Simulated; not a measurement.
# Mn2As: which magnetic order is lowest

Wanted: the moments of Mn2As and the energy of each order that was tried.

Main program and level: unnamed code; PBEsol; plane-wave spin-polarised DFT, collinear, default PAW files, self-consistent single point.

In doubt: warnings of the run leave room for a lower electronic state (steps 2, 3), so energies may not be the lowest and differences between runs may mislead.

## (1) The starting structure

Symmetry: P4/nmm, No. 129, tetragonal system. Conventional cell: a = 3.769 Å, b = 3.769 Å, c = 6.278 Å, α = 90.00°, β = 90.00°, γ = 90.00°. Nearest to Mn lie 4 As at 2.51 Å and 8 Mn at 2.67 to 2.80 Å. Mn has 5 As at 2.54 to 2.70 Å and 4 Mn at 2.80 Å nearest. Nearest to As lie 9 Mn at 2.51 to 2.70 Å. Farther neighbours are not listed.

## (2) Start 1: ferro ++++

The first start has every moment pointing the same way.

The input, input.yaml:

```yaml
crystal:
  lattice:
    - [3.769, 0.0, 0.0]
    - [0.0, 3.769, 0.0]
    - [0.0, 0.0, 6.278]
  atoms:
    - { symbol: Mn, position: [0.0, 0.0, 0.0], spin: 3.5 }
    - { symbol: Mn, position: [0.5, 0.5, 0.0], spin: 3.5 }
    - { symbol: Mn, position: [0.5, 0.0, 0.67], spin: 3.5 }
    - { symbol: Mn, position: [0.0, 0.5, 0.33], spin: 3.5 }
    - { symbol: As, position: [0.5, 0.0, 0.265] }
    - { symbol: As, position: [0.0, 0.5, 0.735] }
magnetization:
  spin_polarized: true
kpoints:
  mp_grid: { grid: [12, 12, 8] }
hamiltonian:
  xc: pbesol
scf:
  occupations: { method: fermi_dirac, width: 0.1 }
checkpoint:
  write: ground.run
  compress: false
  write_wavefunctions: false
  write_every: 100000
```

Launch:

```sh
dft run input.yaml --threads 4 --pin off --max-ram 8192MiB --backend cpu --events-out ev --progress --plain --runs-dir out
```

Numbers of over 12 decimals in the logs are rounded to 6 here.

The program printed:

```text
Engine: dft, aarch64-unknown-linux-gnu
Pseudopotentials: kind: paw
Pseudopotential: Mn, paw, valence charge 15, recommended cutoff 420 eV (normal), Mn.paw
Pseudopotential: As, paw, valence charge 15, recommended cutoff 420 eV (normal), As.paw
Functional definition: PBEsol
  exchange = pbesol_x
  correlation = pbesol_c
Crystal: 6 atoms, lattice volume = 89.181 Å³
Basis set: ecut = 420 eV, 1733 PW (Γ)
Bands: 63, of which v1, the nominal top of the filled ones, is band 45 counted from 1 (44 counted from 0)
Symmetry: 16 space group operations
Space group: P4/nmm (ITA 129), of the structure as read, at distance tolerance 4.5e-5 Å
Magnetic group: BNS 129.411 (UNI 1071), of the structure as read, at distance tolerance 4.5e-5 Å
k-points: 140 of 1152
Non-local potential: Mn, projectors of the file, l = 0: 3, l = 1: 2, l = 2: 3, l = 3: 1
Non-local potential: As, projectors of the file, l = 0: 2, l = 1: 2, l = 2: 3, l = 3: 1
PAW form: soft (Blöchl's): semilocal exchange-correlation on the pseudo side does not see the compensation charge
PAW frozen core: Mn, regenerated for the run's functional, and the local potential with it (the file was generated under x = pbe(κ = 0.804, μ = 0.219515), c = pbe(β = 0.066725))
PAW frozen core: As, regenerated for the run's functional, and the local potential with it (the file was generated under x = pbe(κ = 0.804, μ = 0.219515), c = pbe(β = 0.066725))
PAW one-centre angular grid: Mn, 590 points (default); XC on 64 Gauss nodes
PAW one-centre angular grid: As, 590 points (default); XC on 64 Gauss nodes
Initial density: superposition of atomic densities (chi_scale 0.1, normalization cell, long waves kept (reshape's long-wave potential 0.05 eV rms))
Starting moments: Σ|m| = 14 μB on 4 of 6 sites
Initial wavefunctions: pseudopotential atomic-orbital guess
Functional: x = pbesol(κ = 0.804, μ = 0.123457), c = pbesol(β = 0.046)
SCF iter   1: F=—  HF=-25098.861921 eV  |F-HF|=—  |Δ(HF+E_count)|=         —  Δρ=7.49e-2 (↑6.12e-2 ↓7.49e-2)  dr2=8.21e0  dr2_m=3.12e0  M=11.048 μB ∫|m|=11.646 μB  β_m=0.30  ethr=3.10e-3  ⟨swp⟩=5.0  Hψ=54609  notcnv=0  defer=133
Mixer restart at iter 1: flushing history
preconditioner: auto → Kerker (q_TF=auto, 2.732 Å⁻¹)  [metal: Δε(μ)=0.006 eV  Ē_g=7.732 eV  σ=0.100 eV  W_gap=0.01  n_scr=36 (ndim 8)  ℏωp=24.2 eV  f_vac=0.000  D(μ)=5.55/eV (n_scr^D=50)]
spin=Collinear: Kerker preconditioning applied to the charge; magnetization (m = ρ↑ − ρ↓) channel mixes plain (no charge-response kernel on spin).
SCF iter   2: F=—  HF=-25100.327904 eV  |F-HF|=—  |Δ(HF+E_count)|=    1.47e0  Δρ=5.79e-2 (↑4.11e-2 ↓5.79e-2)  dr2=6.41e0  dr2_m=1.65e0  M=10.882 μB ∫|m|=11.515 μB  β_m=0.65  ethr=3.10e-3  ⟨swp⟩=2.0  Hψ=23587  notcnv=0  defer=1041
SCF iter   3: F=—  HF=-25101.585086 eV  |F-HF|=—  |Δ(HF+E_count)|=    1.26e0  Δρ=1.73e-2 (↑1.73e-2 ↓9.30e-3)  dr2=1.23e0  dr2_m=3.93e-2  M=10.563 μB ∫|m|=11.262 μB  β_m=0.63  ethr=3.10e-3  ⟨swp⟩=3.3  Hψ=28898  notcnv=0  defer=1041
SCF iter   4: F=—  HF=-25101.206717 eV  |F-HF|=—  |Δ(HF+E_count)|=   3.78e-1  Δρ=1.07e-2 (↑1.07e-2 ↓7.89e-3)  dr2=2.41e-1  dr2_m=4.12e-2  M=10.483 μB ∫|m|=11.166 μB  β_m=0.70  ethr=1.36e-3  ⟨swp⟩=2.9  Hψ=29159  notcnv=0  defer=1045
SCF iter   5: F=—  HF=-25101.362162 eV  |F-HF|=—  |Δ(HF+E_count)|=         —  Δρ=6.62e-3 (↑2.61e-3 ↓6.62e-3)  dr2=7.52e-2  dr2_m=4.35e-3  M=10.570 μB ∫|m|=11.228 μB  β_m=0.70  ethr=2.68e-4  ⟨swp⟩=2.0  Hψ=24679  notcnv=0  defer=1045
Mixer restart at iter 5: flushing history
SCF iter   6: F=—  HF=-25101.393412 eV  |F-HF|=—  |Δ(HF+E_count)|=   3.12e-2  Δρ=5.05e-3 (↑5.05e-3 ↓3.15e-3)  dr2=7.48e-3  dr2_m=1.16e-2  M=10.591 μB ∫|m|=11.258 μB  β_m=0.74  ethr=8.36e-5  ⟨swp⟩=2.1  Hψ=31721  notcnv=0  defer=1035
SCF iter   7: F=—  HF=-25101.388081 eV  |F-HF|=—  |Δ(HF+E_count)|=   5.33e-3  Δρ=2.52e-3 (↑1.65e-3 ↓2.52e-3)  dr2=2.06e-2  dr2_m=2.50e-4  M=10.593 μB ∫|m|=11.257 μB  β_m=0.74  ethr=8.31e-6  ⟨swp⟩=2.0  Hψ=35172  notcnv=0  defer=1034
SCF iter   8: F=—  HF=-25101.385851 eV  |F-HF|=—  |Δ(HF+E_count)|=   2.23e-3  Δρ=1.36e-3 (↑1.36e-3 ↓6.70e-4)  dr2=2.17e-3  dr2_m=1.21e-4  M=10.609 μB ∫|m|=11.281 μB  β_m=0.83  ethr=8.31e-6  ⟨swp⟩=2.0  Hψ=33418  notcnv=0  defer=1027
SCF iter   9: F=—  HF=-25101.386969 eV  |F-HF|=—  |Δ(HF+E_count)|=   1.12e-3  Δρ=6.63e-4 (↑6.63e-4 ↓5.06e-4)  dr2=1.16e-3  dr2_m=6.94e-6  M=10.605 μB ∫|m|=11.277 μB  β_m=0.80  ethr=2.41e-6  ⟨swp⟩=2.0  Hψ=26433  notcnv=0  defer=1024
SCF iter  10: F=—  HF=-25101.387113 eV  |F-HF|=—  |Δ(HF+E_count)|=   1.45e-4  Δρ=3.09e-4 (↑3.09e-4 ↓2.21e-4)  dr2=3.49e-4  dr2_m=2.84e-6  M=10.605 μB ∫|m|=11.276 μB  β_m=0.90  ethr=1.29e-6  ⟨swp⟩=2.0  Hψ=24273  notcnv=0  defer=1024
SCF iter  11: F=—  HF=-25101.387110 eV  |F-HF|=—  |Δ(HF+E_count)|=   3.43e-6  Δρ=6.93e-5 (↑5.00e-5 ↓6.93e-5)  dr2=1.00e-5  dr2_m=7.74e-7  M=10.604 μB ∫|m|=11.275 μB  β_m=0.83  ethr=3.88e-7  ⟨swp⟩=2.0  Hψ=19736  notcnv=0  defer=1024
SCF iter  12: F=—  HF=-25101.387108 eV  |F-HF|=—  |Δ(HF+E_count)|=   1.69e-6  Δρ=3.45e-5 (↑3.45e-5 ↓1.94e-5)  dr2=2.89e-6  dr2_m=6.88e-8  M=10.605 μB ∫|m|=11.276 μB  β_m=0.81  ethr=1.11e-8  ⟨swp⟩=2.2  Hψ=27122  notcnv=0  defer=1024
SCF iter  13: F=—  HF=-25101.387108 eV  |F-HF|=—  |Δ(HF+E_count)|=   1.43e-7  Δρ=2.31e-5 (↑2.31e-5 ↓1.05e-5)  dr2=9.71e-7  dr2_m=9.71e-8  M=10.604 μB ∫|m|=11.276 μB  β_m=0.84  ethr=3.21e-9  ⟨swp⟩=2.0  Hψ=28367  notcnv=0  defer=1024
SCF iter  14: F=—  HF=-25101.387108 eV  |F-HF|=—  |Δ(HF+E_count)|=   1.17e-7  Δρ=9.74e-6 (↑9.74e-6 ↓2.55e-6)  dr2=8.16e-8  dr2_m=1.26e-8  M=10.604 μB ∫|m|=11.276 μB  β_m=0.92  ethr=1.08e-9  ⟨swp⟩=1.4  Hψ=18374  notcnv=0  defer=1024
SCF iter  15: F=-25101.387108 eV  HF=-25101.387108 eV  |F-HF|=2.59e-8  |Δ(HF+E_count)|=   3.36e-9  Δρ=2.59e-6 (↑1.99e-6 ↓2.59e-6)  dr2=2.68e-8  dr2_m=1.12e-10  M=10.604 μB ∫|m|=11.276 μB  ethr=9.07e-11  ⟨swp⟩=1.0  Hψ=47128  notcnv=0
SCF 1 converged in 15 iterations: F = -25101.387108 eV  dr2 = 2.68e-8
  greatest PAW one-centre occupation: 1.002 electrons in one spin orbital (limit 2), on the Mn atom at site 3 (counted from 0), in its partial waves of l = 1
WARN: an SCF from antiferromagnetic starting moments (-3.50, -3.50, 3.50, 3.50, 0.00, 0.00 Bohr magnetons, atom by atom) was not made, by what the run has read of turns of its moments that order reads lower: the deck asks for what bars it, or types moments that do (magnetization.spin_polarized, in the input reference, names some of the keys), or the run goes by scf.lower_state_search: light, the default, which as a rule tries one only behind a close that has lost an order of both signs, or on which an open d or half-filled 4f shell of a PAW file has lost a moment that was set nearer to Hund's than to what is left; [rest of the remark cut]
SCF converged after 15 iterations
Magnetization: 10.6045 μB (50.3022 up, 39.6978 down)
Absolute magnetization: 11.2716 μB (∫|ρ↑−ρ↓|, with the PAW one-centre terms)
Spin contamination: 0.2200 ħ² per cell (⟨S²⟩ above its minimum at these occupations)
Per-site moments (μB) at R_I (Å): [(1.987733, 1.036938), (1.987733, 1.036938), (3.239536, 1.048818), (3.239536, 1.048818375), (-0.097896, 1.036938), (-0.097896, 1.036938)]
Free energy (F): -25101.387108 eV
Harris-Foulkes:  -25101.387108 eV  (|F-HF|=2.59e-8)
Internal energy: -25101.229371 eV  (E = F + TS)
E sigma→0 (E₀):  -25101.308240 eV
Entropy (-TS):   -0.157737 eV (-26.289 meV/atom)
Fermi energy:    15.111039 eV
--- Per-component energies (eV) ---
  E_band       = -1269.457661
  E_kinetic    = 1428.083009
  E_local      = -10709.415943  (includes V_loc(G=0)·N_el)
  E_nonlocal   = -347.214122
  E_hartree    = 4924.305165
  E_xc         = -606.892834
  E_vxc        = -736.475063  (∫ρ·V_xc dr)
  E_paw        = -8682.231807  (= ΣΔE_a)
  E_vpaw       = -753.044803  (= ΣTr[D̂ρ^β])
  E_aug_tail   = -0.000020  (compensation charges beyond the density's cutoff)
  E_ewald      = -11110.474279
  E_core_change = 2.611459  (= ΣΔE_core)
  E_smearing   = -0.157737  (= −TS)
  E_closure    = 0.000000  (closes the sum)
  Σ components = -25101.387108   (vs F -25101.387108, Δ=0.00e0)
```

Wall time 41 s (4 threads of Arm Neoverse V2, shared host); peak memory 1.2 GiB.

Site moment by atom:

```
atom  site moment (μB)
 Mn1              1.99
 Mn2              1.99
 Mn3              3.24
 Mn4              3.24
 As5             -0.10
 As6             -0.10
```

The run ends ferromagnetic, with moments up to 3.24 μB.

## (3) Start 2: antiferro +−+−

Opposed moments come next; the k mesh has the same density, so that energies compare.

input.yaml, the sections that differ from step 2:

```yaml
crystal:
  lattice:
    - [3.769, 0.0, 0.0]
    - [0.0, 3.769, 0.0]
    - [0.0, 0.0, 6.278]
  atoms:
    - { symbol: Mn, position: [0.0, 0.0, 0.0], spin: 3.5 }
    - { symbol: Mn, position: [0.5, 0.5, 0.0], spin: -3.5 }
    - { symbol: Mn, position: [0.5, 0.0, 0.67], spin: 3.5 }
    - { symbol: Mn, position: [0.0, 0.5, 0.33], spin: -3.5 }
    - { symbol: As, position: [0.5, 0.0, 0.265] }
    - { symbol: As, position: [0.0, 0.5, 0.735] }
# magnetization, kpoints, hamiltonian, scf, checkpoint: as in step 2
```

The program printed:

```text
[...]
Crystal: 6 atoms, lattice volume = 89.181 Å³
Basis set: ecut = 420 eV, 1733 PW (Γ)
Bands: 63, of which v1, the nominal top of the filled ones, is band 45 counted from 1 (44 counted from 0)
Symmetry: 4 space group operations
[...]
k-points: 245 of 1152 (time reversal used)
[...]
Starting moments: Σ|m| = 14 μB on 4 of 6 sites
Starting magnetic order: antiferromagnet; an inversion exchanges its spin sublattices: spin-degenerate at every k-point
[...]
SCF iter   1: F=—  HF=-25099.138095 eV  |F-HF|=—  |Δ(HF+E_count)|=         —  Δρ=6.30e-2 (↑6.30e-2 ↓6.30e-2)  dr2=7.78e0  dr2_m=2.60e0  M=0.000 μB ∫|m|=12.191 μB  β_m=0.30  ethr=3.10e-3  ⟨swp⟩=4.6  Hψ=97798  notcnv=0  defer=554
[...]
SCF iter  16: F=-25101.466603 eV  HF=-25101.466603 eV  |F-HF|=1.20e-8  |Δ(HF+E_count)|=  3.60e-10  Δρ=1.77e-6 (↑1.73e-6 ↓1.77e-6)  dr2=1.24e-8  dr2_m=1.99e-10  M=-0.000 μB ∫|m|=11.850 μB  ethr=1.51e-11  ⟨swp⟩=1.0  Hψ=69448  notcnv=0
SCF 1 converged in 16 iterations: F = -25101.466603 eV  dr2 = 1.24e-8
[...]
SCF converged after 16 iterations
Magnetization: -0.0000 μB (45.0000 up, 45.0000 down)
Absolute magnetization: 11.8545 μB (∫|ρ↑−ρ↓|, with the PAW one-centre terms)
[...]
Per-site moments (μB) at R_I (Å): [(2.143791, 1.036938), (-2.143800, 1.036938), (3.320517, 1.048818), (-3.320519, 1.048818375), (-0.00753507, 1.036938), (0.0075363, 1.036938)]
Free energy (F): -25101.466603 eV
[...]
Internal energy: -25101.269591 eV  (E = F + TS)
E sigma→0 (E₀):  -25101.368097 eV
Entropy (-TS):   -0.197012 eV (-32.835 meV/atom)
Fermi energy:    15.251358 eV
[...]
```

Wall time 2.2 min (4 threads); peak memory 1.9 GiB.

Site moment by atom:

```
atom  site moment (μB)
 Mn1              2.14
 Mn2             -2.14
 Mn3              3.32
 Mn4             -3.32
 As5             -0.01
 As6              0.01
```

The run ends antiferromagnetic, with moments up to 3.32 μB, 13.2 meV an atom below the first run in free energy.

## (4) Run 3 (antiferro ++−−)

The density is converged from the given moments; the state reached depends on that start.

input.yaml, the sections that differ from step 3:

```yaml
crystal:
  lattice:
    - [3.769, 0.0, 0.0]
    - [0.0, 3.769, 0.0]
    - [0.0, 0.0, 6.278]
  atoms:
    - { symbol: Mn, position: [0.0, 0.0, 0.0], spin: 3.5 }
    - { symbol: Mn, position: [0.5, 0.5, 0.0], spin: 3.5 }
    - { symbol: Mn, position: [0.5, 0.0, 0.67], spin: -3.5 }
    - { symbol: Mn, position: [0.0, 0.5, 0.33], spin: -3.5 }
    - { symbol: As, position: [0.5, 0.0, 0.265] }
    - { symbol: As, position: [0.0, 0.5, 0.735] }
# magnetization, kpoints, hamiltonian, scf, checkpoint: as in step 3
```

The program printed:

```text
[...]
Crystal: 6 atoms, lattice volume = 89.181 Å³
Basis set: ecut = 420 eV, 1733 PW (Γ)
Bands: 63, of which v1, the nominal top of the filled ones, is band 45 counted from 1 (44 counted from 0)
Symmetry: 16 space group operations
[...]
k-points: 140 of 1152
[...]
Starting moments: Σ|m| = 14 μB on 4 of 6 sites
[...]
Per-site moments (μB) at R_I (Å): [(2.133496, 1.036938), (2.133496, 1.036938), (-3.408293, 1.048818), (-3.408293, 1.048818375), (-0.016373, 1.036938), (-0.016373, 1.036938)]
Free energy (F): -25101.755997 eV
[...]
Internal energy: -25101.625404 eV  (E = F + TS)
E sigma→0 (E₀):  -25101.690701 eV
Entropy (-TS):   -0.130593 eV (-21.766 meV/atom)
Fermi energy:    15.089926 eV
[...]
[key lines of the parts left out:]
SCF converged after 15 iterations
Magnetization: -2.7458 μB (43.6271 up, 46.3729 down)
```

Run time: 48 s. Hardware: 4 threads; peak memory 1.2 GiB.

Site moment by atom:

```
atom  site moment (μB)
 Mn1              2.13
 Mn2              2.13
 Mn3             -3.41
 Mn4             -3.41
 As5             -0.02
 As6             -0.02
```

The run ends ferrimagnetic, with moments up to 3.41 μB, 61.5 meV an atom below the first run in free energy.

(Part 1 of 2 ends here.)

[Logs and program files are shortened in this print: banners, set-up blocks, solver, clock and traceback lines can be left out without a mark of their own.]

[Logs are printed without paths, hosts, clocks, repeated set-up lines and the standing remarks that a program may print on its own settings, such as how far it seeks lower states.]

[Hosts, paths, dates, database ids (printed as entryN), source tags and the programs' standing remarks are cut or masked in the printed files.]

[Where a cell is said to come from a database of computed structures, the database is the Materials Project.]
